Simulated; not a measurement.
# Angle-resolved view of bilayer HfBrN

Aim: the bands that angle-resolved photoemission would see on bilayer HfBrN, and the vacuum level.

Main program and level: unnamed code; DFT, PBEsol, plane-wave PAW, default files, scalar-relativistic, in the first sound run; inputs show where later runs differ.

### Step 1. Set-up

The structure is orthorhombic, space group Pmmn (No. 59). The conventional cell has a = 3.561 Å, b = 4.117 Å, c = 8.644 Å, α = 90.00°, β = 90.00°, γ = 90.00°. Nearest to Hf lie 4 N at 2.12 to 2.16 Å and 2 Br at 2.73 Å. Br has 2 Hf at 2.73 Å nearest. Nearest to N lie 4 Hf at 2.12 to 2.16 Å. Farther neighbours and most contacts between anions are not listed.

Coordinates:

```cif
data_structure
_symmetry_space_group_name_H-M 'P 1'
_symmetry_Int_Tables_number 1
_cell_length_a 3.5609
_cell_length_b 4.1165
_cell_length_c 8.6440
_cell_angle_alpha 90.000
_cell_angle_beta 90.000
_cell_angle_gamma 90.000
_cell_volume 126.71
loop_
_atom_site_label
_atom_site_type_symbol
_atom_site_fract_x
_atom_site_fract_y
_atom_site_fract_z
_atom_site_occupancy
Hf1 Hf 0.50000 0.00000 0.90000 1
Hf2 Hf 0.00000 0.50000 0.10000 1
Br3 Br 0.00000 0.00000 0.66070 1
Br4 Br 0.50000 0.50000 0.33930 1
N5 N 0.00000 0.00000 0.04100 1
N6 N 0.50000 0.50000 0.95900 1
```

### Step 2. The crystal that the slab is cut from

The crystal itself, as given and without relaxation, is the reference for what the surface changes.

File input.yaml:

```yaml
crystal:
  lattice:
    - [3.5609, 0.0, 0.0]
    - [0.0, 4.1165, 0.0]
    - [0.0, 0.0, 8.644]
  atoms:
    - { symbol: Hf, position: [0.5, 0.0, 0.9] }
    - { symbol: Hf, position: [0.0, 0.5, 0.1] }
    - { symbol: Br, position: [0.0, 0.0, 0.6607] }
    - { symbol: Br, position: [0.5, 0.5, 0.3393] }
    - { symbol: "N", position: [0.0, 0.0, 0.041] }
    - { symbol: "N", position: [0.5, 0.5, 0.959] }
kpoints:
  mp_grid: { grid: [6, 6, 4] }
scf:
  occupations: { method: fermi_dirac, width: 0.02 }
  n_extra_bands: 4
hamiltonian:
  xc: pbesol
  pseudopotentials: { kind: paw }
output:
  forces: true
  stress: true
```

On the command line:

```sh
$ dft run input.yaml --threads 4 --pin off --max-ram 14336MiB --backend cpu --events-out ev --progress --plain --runs-dir out
```

Numbers of over 12 decimals in the logs are rounded to 6 here.

The program printed:

```text
scf.n_extra_bands = 4 over 38 filled bands (N_el = 76.0): the run solves 42 bands
Engine: dft, x86_64-unknown-linux-gnu
Pseudopotentials: kind: paw
Pseudopotential: Hf, paw, valence charge 26, recommended cutoff 420 eV (normal), Hf.paw
Pseudopotential: Br, paw, valence charge 7, recommended cutoff 420 eV (normal), Br.paw
Pseudopotential: N, paw, valence charge 5, recommended cutoff 420 eV (normal), N.paw
Functional definition: PBEsol
  exchange = pbesol_x
  correlation = pbesol_c
Crystal: 6 atoms, lattice volume = 126.708 Å³
Basis set: ecut = 420 eV, 2439 PW (Γ), exchange–correlation on 48×60×120 points (8 copies of the dense FFT grid, shifted against one another)
Bands: 42, of which v1, the nominal top of the filled ones, is band 38 counted from 1 (37 counted from 0)
Symmetry: 8 space group operations
Space group: Pmmn (ITA 59), of the structure as read, at distance tolerance 5.0e-5 Å
k-points: 48 of 144
Non-local potential: Hf, projectors of the file, l = 0: 3, l = 1: 2, l = 2: 2, l = 3: 3
Non-local potential: Br, projectors of the file, l = 0: 2, l = 1: 2, l = 2: 2
Non-local potential: N, projectors of the file, l = 0: 2, l = 1: 2, l = 2: 1
PAW form: soft (Blöchl's): semilocal exchange-correlation on the pseudo side does not see the compensation charge
PAW frozen core: Hf, regenerated for the run's functional, and the local potential with it (the file was generated under x = pbe(κ = 0.804, μ = 0.219515), c = pbe(β = 0.066725))
PAW frozen core: Br, regenerated for the run's functional, and the local potential with it (the file was generated under x = pbe(κ = 0.804, μ = 0.219515), c = pbe(β = 0.066725))
PAW frozen core: N, regenerated for the run's functional, and the local potential with it (the file was generated under x = pbe(κ = 0.804, μ = 0.219515), c = pbe(β = 0.066725))
PAW one-centre angular grid: Hf, 590 points (default); XC on 64 Gauss nodes
PAW one-centre angular grid: Br, 110 points (default); XC on 64 Gauss nodes
PAW one-centre angular grid: N, 110 points (default); XC on 64 Gauss nodes
Initial density: superposition of atomic densities (neutral atoms: chi_scale 0, normalization atom), corrected by the library's trained network
Initial wavefunctions: pseudopotential atomic-orbital guess
Functional: x = pbesol(κ = 0.804, μ = 0.123457), c = pbesol(β = 0.046)
SCF iter   1: F=—  HF=-37436.238265 eV  |F-HF|=—  |Δ(HF+E_count)|=         —  Δρ=8.61e-3  dr2=1.05e-1  ethr=1.77e-3  ⟨swp⟩=7.2  Hψ=8289  notcnv=0
preconditioner: auto → Resta (q_TF=auto, 2.505 Å⁻¹)  ε∞=5.8  [insulator: Δε(μ)=1.811 eV  Ē_g=11.709 eV  σ=0.020 eV  W_gap=1.00  n_scr=38 (ndim 8)  ℏωp=25.6 eV  f_vac=0.163  D(μ)=0.00/eV (n_scr^D=0)  ε∞_Penn≈5.8]
SCF iter   2: F=—  HF=-37436.215520 eV  |F-HF|=—  |Δ(HF+E_count)|=   2.27e-2  Δρ=1.89e-3  dr2=5.25e-3  ethr=1.38e-4  ⟨swp⟩=2.8  Hψ=4085  notcnv=0
SCF iter   3: F=—  HF=-37436.215187 eV  |F-HF|=—  |Δ(HF+E_count)|=   3.33e-4  Δρ=9.42e-4  dr2=1.30e-3  ethr=6.90e-6  ⟨swp⟩=2.5  Hψ=3568  notcnv=0
SCF iter   4: F=—  HF=-37436.215395 eV  |F-HF|=—  |Δ(HF+E_count)|=   2.08e-4  Δρ=4.29e-4  dr2=2.31e-4  ethr=1.72e-6  ⟨swp⟩=2.0  Hψ=3274  notcnv=0
SCF iter   5: F=—  HF=-37436.215333 eV  |F-HF|=—  |Δ(HF+E_count)|=   6.27e-5  Δρ=1.50e-4  dr2=3.11e-5  ethr=3.03e-7  ⟨swp⟩=2.0  Hψ=3703  notcnv=0
SCF iter   6: F=—  HF=-37436.215372 eV  |F-HF|=—  |Δ(HF+E_count)|=   3.91e-5  Δρ=4.29e-5  dr2=3.26e-6  ethr=4.09e-8  ⟨swp⟩=2.0  Hψ=2821  notcnv=0
SCF iter   7: F=—  HF=-37436.215374 eV  |F-HF|=—  |Δ(HF+E_count)|=   2.42e-6  Δρ=1.87e-5  dr2=4.79e-7  ethr=4.28e-9  ⟨swp⟩=2.5  Hψ=3907  notcnv=0
SCF iter   8: F=-37436.215374 eV  HF=-37436.215374 eV  |F-HF|=1.50e-8  |Δ(HF+E_count)|=   1.06e-7  Δρ=2.75e-6  dr2=1.79e-8  ethr=1.32e-10  ⟨swp⟩=5.7  Hψ=9000  notcnv=0
SCF 1 converged in 8 iterations: F = -37436.215374 eV  dr2 = 1.79e-8
  greatest PAW one-centre occupation: 0.998 electrons in one spin orbital (limit 2), on the Hf atom at site 1 (counted from 0), in its partial waves of l = 3
SCF converged after 8 iterations
Free energy (F): -37436.215374 eV
Harris-Foulkes:  -37436.215374 eV  (|F-HF|=1.50e-8)
Internal energy: -37436.215374 eV  (E = F + TS)
E sigma→0 (E₀):  -37436.215374 eV
Fermi energy:    9.582320 eV
--- Per-component energies (eV) ---
  E_band       = -448.788983
  E_kinetic    = 1369.684617
  E_local      = -21898.493696  (includes V_loc(G=0)·N_el)
  E_nonlocal   = -2242.460588
  E_hartree    = 10216.398896
  E_xc         = -1236.611222
  E_vxc        = -890.496504  (∫ρ·V_xc dr)
  E_paw        = -18264.338907  (= ΣΔE_a)
  E_vpaw       = 2780.172178  (= ΣTr[D̂ρ^β])
  E_aug_tail   = 0.000181  (compensation charges beyond the density's cutoff)
  E_ewald      = -5383.137578
  E_core_change = 2.742921  (= ΣΔE_core)
  E_smearing   = -0.000000  (= −TS)
  E_closure    = 0.000000  (closes the sum)
  Σ components = -37436.215374   (vs F -37436.215374, Δ=0.00e0)
--- Forces (eV/Å), atoms counted from 1 ---
  atom   1  Hf     0.00000000     0.00000000     0.34585257
  atom   2  Hf     0.00000000     0.00000000    -0.34585257
  atom   3  Br     0.00000000     0.00000000     0.17974915
  atom   4  Br     0.00000000     0.00000000    -0.17974915
  atom   5  N      0.00000000     0.00000000    -0.50782095
  atom   6  N      0.00000000     0.00000000     0.50782095
  max |Σ_I F_I| component: 0.00e0 eV/Å
--- Stress (GPa, compression-positive) ---
       -3.053141       0.000000       0.000000
        0.000000      -0.776637       0.000000
        0.000000       0.000000      -1.993186
  P = ⅓ Tr σ = -1.9410 GPa (-19.410 kbar)
```

Elapsed: 4.3 s, on 4 threads of Intel Xeon at 2.70GHz, shared host; peak memory 0.59 GiB; 15 s of CPU time.

Numbers from this step:

```yaml
free_energy: -37436.2154 eV
fermi_energy: 9.582 eV
gap_by_band_count: 1.993 eV
symmetry_operations: 8
pressure: -1.941 GPa
```

Forces of up to 0.51 eV/Å remain, so this geometry is not at rest at this level. At -1.9 GPa the cell is away from the equilibrium volume of this level: left free, it would shrink.

### Step 3. Relaxation

System of this step: HfBrN. The cell holds 12 atoms: 4 Br, 4 Hf and 4 N. Its edges and angles: a = 3.561 Å, b = 4.117 Å, c = 29.510 Å, α = 90.0°, β = 90.0°, γ = 90.0°. It derives from HfBrN. How the cell was made: sheets cut from a layered crystal; 2 sheets. Regions: L1, 1 atom (1 Br); L2, 1 atom (1 Hf); L3, 1 atom (1 N); mid, 2 atoms (2 Br); rest, 7 atoms (3 N, 3 Hf and 1 Br). Vacuum lies along c.

Levels and vacuum steps follow bond lengths, so the atoms are relaxed first. A dispersion term is on, which sets the spacing of the sheets.

File input.yaml:

```yaml
crystal:
  lattice:
    - [3.5609, 0.0, 0.0]
    - [0.0, 4.1165, 0.0]
    - [0.0, 0.0, 29.5098184]
  atoms:
    - { symbol: Br, position: [0.5, 0.5, 0.745847301] }
    - { symbol: Hf, position: [0.0, 0.5, 0.675751675] }
    - { symbol: "N", position: [0.0, 0.0, 0.658469427] }
    - { symbol: "N", position: [0.5, 0.5, 0.634450031] }
    - { symbol: Hf, position: [0.5, 0.0, 0.617167783] }
    - { symbol: Br, position: [0.0, 0.0, 0.547072157] }
    - { symbol: Br, position: [0.5, 0.5, 0.452927843] }
    - { symbol: Hf, position: [0.0, 0.5, 0.382832217] }
    - { symbol: "N", position: [0.0, 0.0, 0.365549969] }
    - { symbol: "N", position: [0.5, 0.5, 0.341530573] }
    - { symbol: Hf, position: [0.5, 0.0, 0.324248325] }
    - { symbol: Br, position: [0.0, 0.0, 0.254152699] }
kpoints:
  mp_grid: { grid: [6, 6, 1] }
scf:
  occupations: { method: fermi_dirac, width: 0.02 }
  n_extra_bands: 11
hamiltonian:
  xc: pbesol
  pseudopotentials: { kind: paw }
  dispersion: d3bj
output:
  forces: true
  write_potential: true
  volumetric_format: []
relax:
  f_tol: 0.03
  max_steps: 45
  cell: { fix: [c, alpha, beta] }
```

The program printed:

```text
[...]
Crystal: 12 atoms, lattice volume = 432.568 Å³
Basis set: ecut = 420 eV, 8349 PW (Γ), exchange–correlation on 48×60×400 points (8 copies of the dense FFT grid, shifted against one another)
Bands: 87, of which v1, the nominal top of the filled ones, is band 76 counted from 1 (75 counted from 0)
Symmetry: 8 space group operations
[...]
k-points: 16 of 36
[...]
SCF iter   1: F=—  HF=-74874.980067 eV  |F-HF|=—  |Δ(HF+E_count)|=         —  Δρ=6.73e-3  dr2=2.25e-1  ethr=1.77e-3  ⟨swp⟩=8.2  Hψ=6127  notcnv=0  defer=1
[...]
SCF iter   8: F=-74874.936075 eV  HF=-74874.936075 eV  |F-HF|=4.28e-8  |Δ(HF+E_count)|=   2.69e-9  Δρ=3.87e-6  dr2=9.05e-8  ethr=6.58e-11  ⟨swp⟩=9.0  Hψ=12393  notcnv=0
SCF 1 converged in 8 iterations: F = -74874.936075 eV  dr2 = 9.05e-8
[...]
relax step   1: F+E_penalty+E_count = -74874.93607500 eV  Δ(F+E_penalty+E_count) = +0.000e0 eV  max|allowed force component| = 5.193e-1 eV/Å  Δτ_max = 0.0000 Å  P = -2.034 GPa  Ω = 432.568 Å³  fix = [c, alpha, beta]  reactions: c -1.908 GPa  (8 SCF iters, dr2 threshold 1.00e-7 eV, accepted)
Crystal: 12 atoms, lattice volume = 420.490 Å³
Basis set: ecut = 420 eV, 8161 PW (Γ), exchange–correlation on 48×60×400 points (8 copies of the dense FFT grid, shifted against one another)
[...]
iter 1 solved again at ethr=8.98e-4 eV; its pass at ethr=3.10e-3 eV (dr2=1.36e0 eV) is discarded
[...]
SCF iter   8: F=-74875.062672 eV  HF=-74875.062672 eV  |F-HF|=1.32e-7  |Δ(HF+E_count)|=   5.46e-6  Δρ=1.36e-5  dr2=1.11e-6  ethr=7.89e-10  ⟨swp⟩=10.4  Hψ=14011  notcnv=0
SCF 2 converged in 8 iterations: F = -74875.062672 eV  dr2 = 1.11e-6
relax step   2: F+E_penalty+E_count = -74875.06267211 eV  Δ(F+E_penalty+E_count) = -1.266e-1 eV  max|allowed force component| = 1.634e-1 eV/Å  Δτ_max = 0.1975 Å  P = +0.635 GPa  Ω = 420.490 Å³  energy of the carried Pulay correction = +8.969e-3 eV  fix = [c, alpha, beta]  reactions: c +0.446 GPa  (8 SCF iters, dr2 threshold 1.20e-6 eV, accepted)
Crystal: 12 atoms, lattice volume = 424.653 Å³
Basis set: ecut = 420 eV, 8237 PW (Γ), exchange–correlation on 48×60×400 points (8 copies of the dense FFT grid, shifted against one another)
[...]
SCF iter   6: F=-74875.072555 eV  HF=-74875.072554 eV  |F-HF|=2.28e-7  |Δ(HF+E_count)|=   2.89e-7  Δρ=1.29e-5  dr2=7.26e-7  ethr=7.89e-10  ⟨swp⟩=12.0  Hψ=15067  notcnv=0
SCF 3 converged in 6 iterations: F = -74875.072555 eV  dr2 = 7.26e-7
relax step   3: F+E_penalty+E_count = -74875.07255471 eV  Δ(F+E_penalty+E_count) = -9.883e-3 eV  max|allowed force component| = 4.127e-2 eV/Å  Δτ_max = 0.0161 Å  P = +0.042 GPa  Ω = 424.653 Å³  energy of the carried Pulay correction = +5.849e-3 eV  fix = [c, alpha, beta]  reactions: c +0.106 GPa  (6 SCF iters, dr2 threshold 1.20e-6 eV, accepted)
[...]
relax step   4: F+E_penalty+E_count = -74875.07333177 eV  Δ(F+E_penalty+E_count) = -7.771e-4 eV  max|allowed force component| = 3.886e-2 eV/Å  Δτ_max = 0.0206 Å  P = -0.049 GPa  Ω = 424.251 Å³  energy of the carried Pulay correction = +6.149e-3 eV  fix = [c, alpha, beta]  reactions: c -0.094 GPa  (7 SCF iters, dr2 threshold 1.06e-7 eV, accepted)
[...]
relax step   5: F+E_penalty+E_count = -74875.07365485 eV  Δ(F+E_penalty+E_count) = -3.231e-4 eV  max|allowed force component| = 2.322e-3 eV/Å  Δτ_max = 0.0107 Å  P = +0.005 GPa  Ω = 424.360 Å³  energy of the carried Pulay correction = +6.067e-3 eV  fix = [c, alpha, beta]  reactions: c +0.016 GPa  (6 SCF iters, dr2 threshold 9.44e-8 eV, accepted)
[...]
SCF iter   1: F=—  HF=-74875.067929 eV  |F-HF|=—  |Δ(HF+E_count)|=         —  Δρ=5.52e-5  dr2=1.98e-6  ethr=6.48e-7  ⟨swp⟩=4.1  Hψ=10956  notcnv=0
eigensolver tolerance schedule: the retry pair's looser diagonalisation over-reported the residual by 495.83 of it (diagonalisation noise at 0.12 of the residual, at the tolerance the schedule requests for it); recorded, not acted on — ethr = c·dr2/N_el stays at c = 1.0e-1
[...]
SCF iter   2: F=—  HF=-74875.067995 eV  |F-HF|=—  |Δ(HF+E_count)|=   6.62e-5  Δρ=2.93e-5  dr2=1.05e-6  ethr=1.30e-9  ⟨swp⟩=3.5  Hψ=3635  notcnv=0
[...]
SCF iter   7: F=-74875.067996 eV  HF=-74875.067996 eV  |F-HF|=1.46e-11  |Δ(HF+E_count)|=  4.37e-11  Δρ=5.73e-8  dr2=2.39e-11  ethr=1.00e-12  ⟨swp⟩=8.8  Hψ=8831  notcnv=0
SCF 6 converged in 7 iterations: F = -74875.067996 eV  dr2 = 2.39e-11
relax step   6: F+E_penalty+E_count = -74875.06799610 eV  Δ(F+E_penalty+E_count) = +5.659e-3 eV  max|allowed force component| = 2.633e-3 eV/Å  Δτ_max = 0.0000 Å  P = -0.014 GPa  Ω = 424.360 Å³  fix = [c, alpha, beta]  reactions: c -0.000 GPa  stress off target by 2.42e-2 GPa on what of the cell is left free  SCF on the basis re-selected at this cell (its energy is not comparable with the rows above)  (7 SCF iters)
basis re-selected at this cell: Δ(F+E_penalty+E_count) = +5.659e-3 eV, ΔP = -0.019 GPa vs the last step (what re-selecting the basis moved, of the pressure what is left beyond the Pulay correction that the steps carried, after the strain that the cell walked since its last selection, with what the two solves' SCF thresholds leave and, on support functions, any second-order correction that the steps lacked; it is no m [...]
WARN: The output density's exchange-correlation potential varies sharply where the density is thin. Do not read a vacuum level from v_tot or v_xc, or from such a field of the output density. On a cell that repeats whose density bears no net charge and no dipole along the vacuum's axis use v_es (v_loc + v_h of the components); under efield.dipole_correction with no amplitude use v_es + v_field, which holds any externa [...]
SCF converged after 7 iterations
Free energy (F): -74875.067996 eV
[...]
Internal energy: -74875.067996 eV  (E = F + TS)
E sigma→0 (E₀):  -74875.067996 eV
Fermi energy:    3.694916 eV
[...]
--- Forces (eV/Å), atoms counted from 1 ---
  atom   1  Br     0.00000000     0.00000000     0.00005731
  atom   2  Hf     0.00000000     0.00000000    -0.00113796
  atom   3  N      0.00000000     0.00000000     0.00088791
  atom   4  N      0.00000000     0.00000000     0.00076347
  atom   5  Hf     0.00000000     0.00000000     0.00263306
  atom   6  Br     0.00000000     0.00000000     0.00040683
  atom   7  Br     0.00000000     0.00000000    -0.00040683
  atom   8  Hf    -0.00000000     0.00000000    -0.00263306
  atom   9  N      0.00000000     0.00000000    -0.00076347
  atom  10  N      0.00000000     0.00000000    -0.00088791
  atom  11  Hf     0.00000000     0.00000000     0.00113796
  atom  12  Br     0.00000000     0.00000000    -0.00005731
  max |Σ_I F_I| component: 6.30e-19 eV/Å
--- Stress (GPa, compression-positive) ---
       -0.024163       0.000000       0.000000
        0.000000      -0.016234       0.000000
        0.000000       0.000000      -0.000223
  P = ⅓ Tr σ = -0.0135 GPa (-0.135 kbar)
--- Band table (eV; the first three rows and the last of 16) ---
  k-point 0: bands = [... 72 lower, 1.9479, 2.0741, 2.6674, 2.6833, 4.7128, 4.7131, 5.7376, 5.7572, ... 7 higher]
  k-point 1: bands = [... 72 lower, 1.7094, 1.8227, 2.1497, 2.1616, 5.4220, 5.4305, 5.9327, 5.9516, ... 7 higher]
  k-point 2: bands = [... 72 lower, 1.3795, 1.4343, 1.5190, 1.5708, 5.8161, 5.9036, 5.9278, 5.9324, ... 7 higher]
  k-point 15: bands = [... 72 lower, 0.8274, 0.8274, 0.8386, 0.8386, 6.1663, 6.1663, 6.1939, 6.1939, ... 7 higher]
--- Relaxed structure (5 steps of the walk, 5 accepted, 1 SCFs on fresh bases) ---
  F+E_penalty+E_count = -74875.06799610 eV   max|allowed force component| = 2.633e-3 eV/Å   (the final SCF, on the basis selected at the relaxed cell)
  cell:  # Å, volume = 424.3601 Å³
    - [3.521739, 0.0, 0.0]
    - [0.0, 4.083295, 0.0]
    - [0.0, 0.0, 29.5098184]
  atoms:
    - { symbol: Br, position: [0.5, 0.500000, 0.739678] }
    - { symbol: Hf, position: [0, 0.500000, 0.669839] }
    - { symbol: N, position: [0, 0.0, 0.651391] }
    - { symbol: N, position: [0.5, 0.500000, 0.630098] }
    - { symbol: Hf, position: [0.5, 0.0, 0.611669] }
    - { symbol: Br, position: [0, 0.0, 0.542135] }
    - { symbol: Br, position: [0.5, 0.500000, 0.457865] }
    - { symbol: Hf, position: [0, 0.500000, 0.388331] }
    - { symbol: N, position: [0, 0.0, 0.369902] }
    - { symbol: N, position: [0.5, 0.500000, 0.348609] }
    - { symbol: Hf, position: [0.5, 0.0, 0.330161] }
    - { symbol: Br, position: [0, 0.0, 0.260322] }
```

It took 66 s on 4 threads; peak memory 1.4 GiB.

Relaxation path:

```tsv
step	energy less that of the first step (eV)	largest force component (eV/Å)	pressure (GPa)	volume (Å³)
1	0.0000	0.5193	-2.03	432.57
2	-0.1266	0.1634	0.64	420.49
3	-0.1365	0.0413	0.04	424.65
4	-0.1373	0.0389	-0.05	424.25
5	-0.1376	0.0023	0.01	424.36
6*	-0.1319	0.0026	-0.01	424.36
```

Relaxation steps marked * repeat the geometry before them on a plane-wave basis chosen anew for their cell, so energy and pressure can jump there.

The run keeps the 8 symmetry operations that it works with, so distortions that break them were not tested.

```tsv
cell as run	before	after	change
a (Å)	3.561	3.522	-1.1 %
b (Å)	4.117	4.083	-0.8 %
```

The atoms that moved most (Å, along periodic axes as changes of fractional coordinates times the final cell, across vacuum about the mean position):

```tsv
atom	dx	dy	dz	length
N10	0.000	0.000	0.209	0.209
N3	0.000	0.000	-0.209	0.209
Br1	0.000	0.000	-0.182	0.182
Br12	0.000	0.000	0.182	0.182
Hf11	0.000	0.000	0.174	0.174
Hf2	0.000	0.000	-0.174	0.174
Hf5	0.000	0.000	-0.162	0.162
Hf8	0.000	0.000	0.162	0.162
```

Final coordinates:

```cif
data_structure
_symmetry_space_group_name_H-M 'P 1'
_symmetry_Int_Tables_number 1
_cell_length_a 3.5217
_cell_length_b 4.0833
_cell_length_c 29.5098
_cell_angle_alpha 90.000
_cell_angle_beta 90.000
_cell_angle_gamma 90.000
_cell_volume 424.36
loop_
_atom_site_label
_atom_site_type_symbol
_atom_site_fract_x
_atom_site_fract_y
_atom_site_fract_z
_atom_site_occupancy
Br1 Br 0.50000 0.50000 0.73968 1
Hf2 Hf 0.00000 0.50000 0.66984 1
N3 N 0.00000 0.00000 0.65139 1
N4 N 0.50000 0.50000 0.63010 1
Hf5 Hf 0.50000 0.00000 0.61167 1
Br6 Br 0.00000 0.00000 0.54214 1
Br7 Br 0.50000 0.50000 0.45786 1
Hf8 Hf 0.00000 0.50000 0.38833 1
N9 N 0.00000 0.00000 0.36990 1
N10 N 0.50000 0.50000 0.34861 1
Hf11 Hf 0.50000 0.00000 0.33016 1
Br12 Br 0.00000 0.00000 0.26032 1
```

A gap read on the k-mesh alone can miss the band edges.

This step gave:

```
free energy                                                         : -74875.0680 eV
Fermi energy                                                        : 3.695 eV
pressure                                                            : -0.01354 GPa
gap on the k-mesh                                                   : 2.030 eV
ionisation potential, upper face                                    : 6.031 eV
upper vacuum level less the lowest empty level (Kohn–Sham affinity) : 4.001 eV
ionisation potential, lower face                                    : 6.031 eV
```

The relaxation ends with a largest force component of 0.0026 eV/Å.

(Continued in part 2 of 4.)

[Logs are printed without paths, hosts, clocks, repeated set-up lines and the standing remarks that a program may print on its own settings, such as how far it seeks lower states.]

[Hosts, paths, dates, database ids (printed as entryN), source tags and the programs' standing remarks are cut or masked in the printed files.]

[Maps of the electrostatic potential energy from the program leave out the sawtooth potential of an applied field or a dipole correction, so their vacuum need not be flat; work functions include it.]
